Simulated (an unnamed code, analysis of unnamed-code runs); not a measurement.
# MgF2 (P4_2/mnm), V_Mg hop (3.6 Å): attempt frequency at charge −2, part 2 of 2

Aim: the prefactor of a hop in MgF2 (P4_2/mnm) (V_Mg hop (3.6 Å), charge −2) from the modes of the moving atom at the start and at the top of a path found beforehand. Model: a cell of 72 host atoms with 1 Mg taken out.

unnamed code; plane-wave PAW DFT, PBEsol; finite-difference force constants of the moving atom alone; PAW set soft_1.

So far. Step 2 (Vibrations of the moving atom at the start point): The three modes are 313, 343 and 428 cm⁻¹: all real, a minimum for this atom with the others held.

## (3) Vibrations of the moving atom at the top of the path

The same at the top, where the mode along the path should be imaginary.

qm2.top.modes/input.yaml reads:

```yaml
crystal:
  lattice:
    - [9.27873723, 0.0, 0.0]
    - [0.0, 9.27873723, 0.0]
    - [0.0, 0.0, 9.19092355]
  atoms:
    - { symbol: Mg, position: [0.24662181, 0.24679865, 0.1634421] }
    - { symbol: Mg, position: [0.00235296, 0.00233776, 0.00174407] }
[... 25 atom lines left out ...]
    - { symbol: F, position: [0.3916277, 0.59604071, 0.47772449] }
[... 5 atom lines left out ...]
    - { symbol: F, position: [0.39229116, 0.60260425, 0.83363791] }
[... 13 atom lines left out ...]
    - { symbol: F, position: [0.59648839, 0.39104518, 0.47746945] }
[... 5 atom lines left out ...]
    - { symbol: F, position: [0.60352522, 0.39396511, 0.83254873] }
[... 6 atom lines left out ...]
    - { symbol: Mg, position: [0.56677237, 0.56567385, 0.57830321] }
    - { symbol: Mg, position: [0.48909684, 0.48908012, 0.30643865] }
[... 1 atom line left out ...]
    - { symbol: F, position: [0.89387677, 0.58183321, 0.50321537] }
    - { symbol: F, position: [0.63373747, 0.63377816, 0.34251809] }
    - { symbol: F, position: [0.58246492, 0.89478905, 0.50280684] }
    - { symbol: Mg, position: [0.76309737, 0.76317439, 0.8498448] }
    - { symbol: F, position: [0.86098188, 0.86014035, 0.69811461] }
[... 1 atom line left out ...]
    - { symbol: F, position: [0.65526175, 0.6589621, 0.71839086] }
    - { symbol: F, position: [0.59966663, 0.90760329, 0.84240211] }
  symmetry: { detect: false }
total_charge: -2
basis:
  ecutwfc: 420
  xc_grid: 2
hamiltonian:
  xc: pbesol
  pseudopotentials: { kind: paw, paw: { folder: soft_1 }, xc_functional: pbe }
kpoints:
  mp_grid: { grid: [1, 1, 1], shift: [0.25, 0.25, 0.25] }
scf:
  occupations: { method: fixed }
  max_iter: 150
phonons:
  supercell: [1, 1, 1]
  displaced_sites: [60]
  amplitude: 0.02
```

Launch:

```bash
$ dft run input.yaml --threads 4 --pin off --max-ram 8478MiB --backend cpu --events-out ev --progress --plain --runs-dir out
```

Numbers of over 12 decimals in the logs are rounded to 6 here.

The program printed:

```text
[...]
Crystal: 71 atoms, lattice volume = 791.292 Å³
Basis set: ecut = 420 eV, 15483 PW (Γ), exchange–correlation on 128×128×128 points (8 copies of the dense FFT grid, shifted against one another)
Bands: 355, of which v1, the nominal top of the filled ones, is band 284 counted from 1 (283 counted from 0)
Symmetry: 1 space group operations
k-points: 1
[...]
SCF iter   1: F=—  HF=-82522.724540 eV  |F-HF|=—  |Δ(HF+E_count)|=         —  Δρ=1.13e-1  dr2=6.76e1  ethr=3.10e-3  ⟨swp⟩=5.0  Hψ=1132  notcnv=0  defer=68
[...]
SCF iter  13: F=-82499.589995 eV  HF=-82499.589995 eV  |F-HF|=2.91e-11  |Δ(HF+E_count)|=  4.37e-11  Δρ=1.45e-7  dr2=1.18e-10  ethr=1.00e-12  ⟨swp⟩=4.0  Hψ=1072  notcnv=0
SCF 1 converged in 13 iterations: F = -82499.589995 eV  dr2 = 1.18e-10
[...]
SCF iter   9: F=-82499.587921 eV  HF=-82499.587921 eV  |F-HF|=2.91e-11  |Δ(HF+E_count)|=  1.46e-10  Δρ=1.02e-7  dr2=5.55e-11  ethr=1.00e-12  ⟨swp⟩=4.0  Hψ=1119  notcnv=0
SCF 2 converged in 9 iterations: F = -82499.587921 eV  dr2 = 5.55e-11
[...]
SCF iter   7: F=-82499.587759 eV  HF=-82499.587759 eV  |F-HF|=0.00e0  |Δ(HF+E_count)|=  4.37e-11  Δρ=7.08e-8  dr2=2.61e-11  ethr=1.00e-12  ⟨swp⟩=4.0  Hψ=1080  notcnv=0
SCF 3 converged in 7 iterations: F = -82499.587759 eV  dr2 = 2.61e-11
[...]
SCF iter   9: F=-82499.587852 eV  HF=-82499.587852 eV  |F-HF|=5.82e-11  |Δ(HF+E_count)|=  2.04e-10  Δρ=1.03e-7  dr2=5.68e-11  ethr=1.00e-12  ⟨swp⟩=4.0  Hψ=1119  notcnv=0
SCF 4 converged in 9 iterations: F = -82499.587852 eV  dr2 = 5.68e-11
[...]
SCF iter   7: F=-82499.587576 eV  HF=-82499.587576 eV  |F-HF|=2.91e-11  |Δ(HF+E_count)|=  1.46e-11  Δρ=6.96e-8  dr2=2.53e-11  ethr=1.00e-12  ⟨swp⟩=4.0  Hψ=1080  notcnv=0
SCF 5 converged in 7 iterations: F = -82499.587576 eV  dr2 = 2.53e-11
[...]
SCF iter   9: F=-82499.587151 eV  HF=-82499.587151 eV  |F-HF|=1.16e-10  |Δ(HF+E_count)|=  1.16e-10  Δρ=1.25e-7  dr2=7.45e-11  ethr=1.00e-12  ⟨swp⟩=4.0  Hψ=1188  notcnv=0
SCF 6 converged in 9 iterations: F = -82499.587151 eV  dr2 = 7.45e-11
[...]
SCF iter   7: F=-82499.586432 eV  HF=-82499.586432 eV  |F-HF|=0.00e0  |Δ(HF+E_count)|=  1.46e-11  Δρ=6.18e-8  dr2=1.93e-11  ethr=1.00e-12  ⟨swp⟩=4.0  Hψ=1080  notcnv=0
SCF 7 converged in 7 iterations: F = -82499.586432 eV  dr2 = 1.93e-11
SCF converged after 13 iterations
Free energy (F): -82499.589995 eV
[...]
Internal energy: -82499.589995 eV  (E = F + TS)
E sigma→0 (E₀):  -82499.589995 eV
Fermi energy:    2.492967 eV
[...]
--- Forces (eV/Å), atoms counted from 1 ---
  atom   1  Mg    -0.00599503    -0.00535954     0.00321999
  atom   2  Mg    -0.01060641    -0.00848277     0.00747712
  [... 25 atoms left out ...]
  atom  28  F      0.00434648     0.00119210    -0.00167655
  [... 19 atoms left out ...]
  atom  48  F      0.00020177     0.00095278    -0.01223848
  [... 5 atoms left out ...]
  atom  54  F     -0.00413034    -0.00444974    -0.00535181
  [... 6 atoms left out ...]
  atom  61  Mg     0.00177185     0.00472972     0.01916359
  atom  62  Mg     0.00376916     0.00651616     0.01118220
  [... 1 atom left out ...]
  atom  64  F      0.00634430     0.00057631    -0.00356267
  atom  65  F     -0.00265635    -0.00885092     0.00347206
  atom  66  F      0.00328167     0.00774835    -0.00090255
  atom  67  Mg    -0.00316731     0.00215717    -0.00845014
  [... 2 atoms left out ...]
  atom  70  F      0.00675663     0.00672488    -0.00757877
  [... 1 atom left out ...]
  max |Σ_I F_I| component: 5.61e-6 eV/Å
--- Band table (eV) ---
[...]
transpose residual: 3.6e-4 eV/Å²
[...]
frequencies among the named sites at Γ of the cell (cm⁻¹): -159.88 326.75 588.48
  unstable modes among the named sites: 1
  frequencies as built, with no sum rule (cm⁻¹): -159.88 326.75 588.48
  zero-point energy: 0.056737 eV/cell   skipped modes (ω ≤ 0): 1, of them read as no rigid motion or as one in doubt: 1 (1.000e0 modes/cell left out, lowest -159.88 cm⁻¹)
[...]
```

Wall time 1.9 min (4 threads of Arm Neoverse V1, shared host); peak memory 1.6 GiB.

Numbers from this step:

```yaml
free_energy: -82499.5900 eV
frequencies_of_moving_atom: -159.9, 326.7, 588.5 cm⁻¹ (negative: imaginary)
```

The three modes are 160i, 327 and 588 cm⁻¹: one imaginary, a saddle of first order for this atom with the others held.

## (4) Attempt frequency and hop rate

Analysis of the runs above: harmonic transition-state theory from the moving atom's modes alone (Vineyard), PBEsol; PAW set soft_1.

It gives:

- attempt frequency: 7.174 THz

Hop rate against temperature:

| temperature (K) | hop rate (1/s) |
| --- | --- |
| 200 | 1.2e-25 |
| 300 | 4.8e-13 |
| 400 | 9.4e-7 |
| 600 | 1.85 |
| 800 | 2593 |
| 1000 | 2.0e5 |

## (5) What came out

| Quantity | Value |
| --- | --- |
| attempt frequency (attempt frequency and hop rate) | 7.17 THz |

**Reading.** The attempt frequency, the product of the three frequencies at the start over that of the two real ones at the top (Vineyard), is 7.2 THz. With the barrier of 1.50 eV it gives 1.8e+00 hops a second at 600 K along this one path; equivalent neighbouring sites multiply that. The host's atoms were held, though they move along the path too, so the prefactor is rough. What this leaves open: one k-point off the zone centre stands for the whole zone.

[Logs are printed without paths, hosts, clocks, repeated set-up lines and the standing remarks that a program may print on its own settings, such as how far it seeks lower states.]

[Hosts, paths, dates, database ids (printed as entryN), source tags and the programs' standing remarks are cut or masked in the printed files.]
